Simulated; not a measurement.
# I4/m (COD entry) Ti5Te4, size series (36 atoms): a short ab initio trajectory, part 3 of 4

Aim: follow I4/m (COD entry) Ti5Te4, size series (36 atoms) for a short time with forces from DFT, then look at structure and electrons in the last frame.

Kohn-Sham DFT, PBE, PAW (set soft_2), plane waves.

The cell: 20 Ti and 16 Te. The main run has no spin polarisation. No spin–orbit coupling is included.

So far. Step 3 (Dynamics at 600 K): Over the second half of 264 fs the temperature averages 534 K, rising from about 501 to 571 K (means over the first and last quarter of that half). The conserved energy stays within 0.044 meV/atom, peak to peak. From first frame to last Ti has the largest mean square displacement, 0.046 Å² at the end; the farthest move is 0.44 Å. The run spans 0.26 ps, too short for its means to be equilibrium values.

### Step 5. Single point at the last frame

The last frame is solved again with fuller output, to read the electronic structure of a thermally displaced geometry.

input.yaml

```yaml
crystal:
  lattice:
    - [10.164, 0.0, 0.0]
    - [0.0, 10.164, 0.0]
    - [0.0, 0.0, 7.544]
  atoms:
    - { symbol: Ti, position: [0.01003, 0.00704, 0.02587] }
    - { symbol: Ti, position: [0.5013, 0.49376, 0.27483] }
    - { symbol: Ti, position: [0.33311, 0.63563, 0.98581] }
    - { symbol: Ti, position: [0.66817, 0.38444, 0.98974] }
    [... 26 atom lines left out ...]
    - { symbol: Te, position: [0.26663, 0.056, 0.49699] }
    - { symbol: Te, position: [0.72625, 0.94676, 0.49143] }
    - { symbol: Te, position: [0.56118, 0.21818, 0.74316] }
    - { symbol: Te, position: [0.43928, 0.79602, 0.72914] }
    - { symbol: Te, position: [0.79217, 0.56058, 0.73702] }
    - { symbol: Te, position: [0.22359, 0.4511, 0.76527] }
kpoints:
  mp_grid: { grid: [1, 1, 2] }
hamiltonian:
  xc: pbe
scf:
  occupations: { method: gaussian, width: 0.025 }
output:
  forces: true
  stress: true
  populations: true
  dos:
    method: { smearing: { sigma: 0.1 } }
    de: 0.1
    projected: { site_lists: { Te: [Te], Ti: [Ti] } }
  eigenvalues: true
  write_density: true
  write_potential: true
  volumetric_format: npy
```

Run with:

```console
$ dft run input.yaml --threads 4 --pin off --max-ram 8192MiB --backend cpu --events-out ev --progress --plain --runs-dir out
```

Numbers of over 12 decimals in the logs are rounded to 6 here.

Log:

```text
[...]
Crystal: 36 atoms, lattice volume = 779.347 Å³
Basis set: ecut = 420 eV, 15185 PW (Γ), exchange–correlation on 144×144×108 points (8 copies of the dense FFT grid, shifted against one another)
Bands: 298, of which v1, the nominal top of the filled ones, is band 248 counted from 1 (247 counted from 0)
Symmetry: 1 space group operations
[...]
k-points: 2
[...]
SCF iter   1: F=—  HF=-161694.769214 eV  |F-HF|=—  |Δ(HF+E_count)|=         —  Δρ=7.41e-3  dr2=8.45e-1  ethr=1.77e-3  ⟨swp⟩=8.0  Hψ=2393  notcnv=0
[...]
SCF iter  12: F=-161694.695288 eV  HF=-161694.695288 eV  |F-HF|=3.06e-8  |Δ(HF+E_count)|=   8.09e-9  Δρ=1.44e-6  dr2=3.47e-8  ethr=2.02e-11  ⟨swp⟩=14.5  Hψ=3779  notcnv=0
SCF 1 converged in 12 iterations: F = -161694.695288 eV  dr2 = 3.47e-8
[...]
SCF converged after 12 iterations
Free energy (F): -161694.695288 eV
[...]
Internal energy: -161694.677800 eV  (E = F + TS)
E sigma→0 (E₀):  -161694.686544 eV
Entropy (-TS):   -0.017487 eV (-0.486 meV/atom)
Fermi energy:    12.980379 eV
[...]
--- Forces (eV/Å), atoms counted from 1 ---
  atom   1  Ti    -1.83304954    -1.12823020    -0.02884747
  atom   2  Ti    -0.51520346     0.61903972    -0.18352489
  atom   3  Ti    -0.76772719    -1.13674253     0.05174388
  atom   4  Ti     0.77647042    -0.35128650     0.04460667
  atom   5  Ti     0.18204810    -0.09329145     0.15345969
  atom   6  Ti     0.08553636     0.76789217    -0.90478735
  atom   7  Ti     0.43736583     0.21009093     0.27416082
  atom   8  Ti     0.38838822    -0.80091574    -0.35107781
  atom   9  Ti    -0.03747820     0.34407567    -0.57928480
  atom  10  Ti     0.27717284     1.35490209     0.23295044
  atom  11  Te    -0.33797511     0.03974290    -0.25594794
  atom  12  Te    -1.33793645     0.43981183     0.92308931
  atom  13  Te     1.29391076     1.27472317    -0.23751425
  atom  14  Te    -0.01649836    -0.25898090    -0.63362053
[...]
atom  35  Te    -0.29686621    -0.46959555     0.79992483
  atom  36  Te    -0.07762491    -0.45154719    -0.75781466
  max |Σ_I F_I| component: 1.04e-4 eV/Å
--- Stress (GPa, compression-positive) ---
        2.266799       0.317388       0.411461
        0.317388       1.886700       1.245789
        0.411461       1.245789       3.733389
  P = ⅓ Tr σ = 2.6290 GPa (26.290 kbar)
--- Band table (eV) ---
[...]
--- Löwdin populations: 36 sites ---
  site symbol       q [e]
     0     Ti     11.7649
     1     Ti     11.7742
     2     Ti     11.6993
[...]
35     Te     16.1528
  spilling = 0.007279 (of n_electrons = 496.000000)
```

Wall time 21 s (4 threads of Arm Neoverse V2, shared host); peak memory 2.3 GiB.

The run gave:

| Property | Result |
| --- | --- |
| free energy | -161694.6953 eV |
| free energy per atom | -4491.5193 eV/atom |
| SCF cycles | 12 |
| pressure | 2.629 GPa |
| r.m.s. force component | 0.66 eV/Å |
| longest force | 2.153 eV/Å |
| Fermi energy | 12.98 eV |
| levels partly filled by over 2 per cent | 3 |
| spilling of the projection | 0.007279 |

Length of the force by element:

| element | coordination | atoms | mean length of the force (eV/Å) | spread | least | most |
| --- | --- | --- | --- | --- | --- | --- |
| Te | all | 16 | 0.997 | 0.385 | 0.426 | 1.83 |
| Ti | all | 20 | 1.12 | 0.427 | 0.256 | 2.15 |

Density of states as counts of states in windows of 0.5 eV (from the Fermi level), total and the larger projections:

| from (eV) | to (eV) | total | Ti d | Te p | Ti s |
| --- | --- | --- | --- | --- | --- |
| -10 | -6.5 | 0.0 | 0.0 | 0.0 | 0.0 |
| -6.5 | -6 | 2.2 | 0.2 | 1.4 | 0.6 |
| -6 | -5.5 | 7.3 | 0.7 | 5.1 | 1.3 |
| -5.5 | -5 | 10.9 | 1.4 | 7.5 | 1.6 |
| -5 | -4.5 | 11.2 | 1.8 | 7.7 | 1.1 |
| -4.5 | -4 | 9.9 | 1.9 | 6.8 | 0.7 |
| -4 | -3.5 | 13.0 | 2.9 | 8.9 | 0.6 |
| -3.5 | -3 | 19.5 | 4.4 | 13.7 | 0.5 |
| -3 | -2.5 | 12.0 | 3.7 | 7.4 | 0.4 |
| -2.5 | -2 | 9.0 | 3.7 | 4.7 | 0.3 |
| -2 | -1.5 | 5.0 | 2.8 | 1.5 | 0.5 |
| -1.5 | -1 | 8.8 | 6.3 | 1.2 | 0.7 |
| -1 | -0.5 | 19.7 | 16.9 | 1.2 | 0.5 |
| -0.5 | 0 | 14.7 | 13.0 | 0.8 | 0.2 |
| 0 | 0.5 | 17.8 | 15.7 | 1.1 | 0.2 |
| 0.5 | 1 | 17.1 | 15.0 | 1.1 | 0.2 |
| 1 | 1.5 | 21.9 | 19.0 | 1.5 | 0.4 |
| 1.5 | 2 | 30.1 | 25.8 | 2.3 | 0.5 |

Between -26 and -10 eV lie 32 more states.

The stored curve holds about 175 of the 496 electrons; the rest, give or take the few that broadening carries across the Fermi level, lie in deeper levels below its range.

The levels nearest the highest filled one (over half full), pooled over k-points and spins:

| level less the highest filled one (eV) | occupation |
| --- | --- |
| -0.277 | 2 |
| -0.271 | 2 |
| -0.108 | 2 |
| -0.0203 | 1.75 |
| -0.0055 | 1.25 |
| 0 | 1.00 |
| 0.0531 | 0.003 |
| 0.0693 | 0 |
| 0.0993 | 0 |
| 0.100 | 0 |
| 0.124 | 0 |
| 0.153 | 0 |

Electrostatic potential energy in the ab plane at fractional z = 0.001, with atoms of Ti and Te within 0.2 Å of it. With pseudopotentials it is smooth inside the atoms' cores, unlike the true potential.

Ten even steps from '0' (-24 eV) to '9' (27 eV), each cell a mean:
```
00256643435677777645998356630
33567766667777777645999456654
66677777777777777753675367776
66667777777777777765444677777
43345777777777777666667777776
47863677766677765445677777765
69993566433567652002567777764
48973564100156640000367777764
43335663000046641001467777776
66667764100157764224677777777
77777776433567777666777777777
77777777666777777766677777777
77777777777777777643456777777
77777777766667776310025777777
67777777642125676200015676544
35777776510003676300025664465
64677776510002677643356653899
54677777631014677766677763799
35777777665556777777777764455
56777776666677777777777776544
66777654445677777777777777766
44666547863577777777777777764
01366459994577777776556677631
00156448974577777764443466520
```
Columns run along a (10.2 Å; values clipped at the 3rd and 97th percentile), rows up along b (10.2 Å). Atoms in or near the plane, at fractional coordinates: Ti at (0.01, 0.01), Ti at (0.33, 0.64), Ti at (0.67, 0.38), Ti at (0.38, 0.32), Ti at (0.61, 0.67), Te at (0.07, 0.71), Te at (0.95, 0.28), Te at (0.28, 0.05), Te at (0.73, 0.94).

Valence density in the ab plane at fractional z = 0.001, with atoms of Ti and Te within 0.2 Å of it. It is the smooth field of the valence electrons, not physical close to the nuclei.

Ten steps, logarithmic in the rise over the least value, from '_' (0 e/Å³) to '@' (15 e/Å³), each cell a mean:
```
%%##==::::::--==++==::..__________..--**%%@@%%==::....==##
==--::......::::::::..____________..--**@@@@%%++::....::--
..................________________..::==####**--::........
..::::::......____________________..::::------::..........
----==--::....____________________......::::............::
++##%%**--::....................::----::......______....::
**@@@@%%++--::..::==--::......::++####++::..________..::--
++%%%%##==::::--**####++::..::--##%%%%##==..__________..--
--======::::::==##%%%%##--....--**%%%%**--..__________..::
..::::::......--**####++::......--++++--......____________
____________....::====::..........::::........____________
______________................................____________
______________....................::--==--::..____________
______________........::..........--**####==::..__........
::..__________....--++**==::....::++%%%%%%**::....::::----
==::..__________::++%%%%##==::..::==##%%##++::..::--++****
**--::..________::**%%%%##++::....::--==--::....::==##@@@@
**--::..________..==****++--....................::==##@@@@
==::....____........::::::........____________..::--==****
::::..........::::::......____________________....::::----
..........::::--==--::....______________________........::
----::..::--++##%%**==::..______________................::
##**==::::--**@@@@%%++::..__________....::::::::......--**
%%%%++::::--++%%@@##==::..________..::--++++==--::..::++%%
```
Columns run along a (10.2 Å), rows up along b (10.2 Å). Atoms in or near the plane, at fractional coordinates: Ti at (0.01, 0.01), Ti at (0.33, 0.64), Ti at (0.67, 0.38), Ti at (0.38, 0.32), Ti at (0.61, 0.67), Te at (0.07, 0.71), Te at (0.95, 0.28), Te at (0.28, 0.05), Te at (0.73, 0.94).

Within 0.4 eV of the Fermi level the largest share is Ti d (92 % of the projected weight).

The surroundings of Ti1, which bears the longest force, nearest first, numbered as they follow in the input and with coordinates relative to it.

| atom | x | y | z | distance (Å) | Fx | Fy | Fz (eV/Å) |
| --- | --- | --- | --- | --- | --- | --- | --- |
| Ti1 | 0.00 | 0.00 | 0.00 | 0.00 | -1.83 | -1.13 | -0.03 |
| Ti10 | 1.10 | 1.73 | 1.57 | 2.58 | 0.28 | 1.35 | 0.23 |
| Ti28 | 0.89 | 1.48 | -2.06 | 2.69 | 1.24 | 0.77 | -0.28 |
| Te13 | 2.73 | 0.41 | -0.14 | 2.77 | 1.29 | 1.27 | -0.24 |
| Ti26 | 1.63 | -1.09 | -1.98 | 2.78 | 0.06 | -1.66 | -0.60 |
| Ti8 | 1.77 | -1.30 | 1.74 | 2.80 | 0.39 | -0.80 | -0.35 |
| Te12 | -0.61 | 2.81 | -0.36 | 2.90 | -1.34 | 0.44 | 0.92 |
| Ti7 | -2.06 | 1.29 | 1.61 | 2.91 | 0.44 | 0.21 | 0.27 |
| Te14 | -2.89 | -0.68 | -0.13 | 2.97 | -0.02 | -0.26 | -0.63 |
| Te11 | 0.60 | -2.97 | -0.09 | 3.04 | -0.34 | 0.04 | -0.26 |
| Ti27 | -1.19 | -2.00 | -1.95 | 3.04 | -0.98 | 1.15 | -0.09 |
| Ti9 | -1.36 | -2.12 | 1.75 | 3.07 | -0.04 | 0.34 | -0.58 |
| Ti19 | -0.14 | -0.05 | 3.11 | 3.11 | -0.46 | 0.03 | 1.09 |
| Ti25 | -1.91 | 1.13 | -2.22 | 3.14 | -0.11 | 0.01 | 0.77 |

(Continued in part 4 of 4.)

[Logs are printed without paths, hosts, clocks, repeated set-up lines and the standing remarks that a program may print on its own settings, such as how far it seeks lower states.]

[Hosts, paths, dates, database ids (printed as entryN), source tags and the programs' standing remarks are cut or masked in the printed files.]
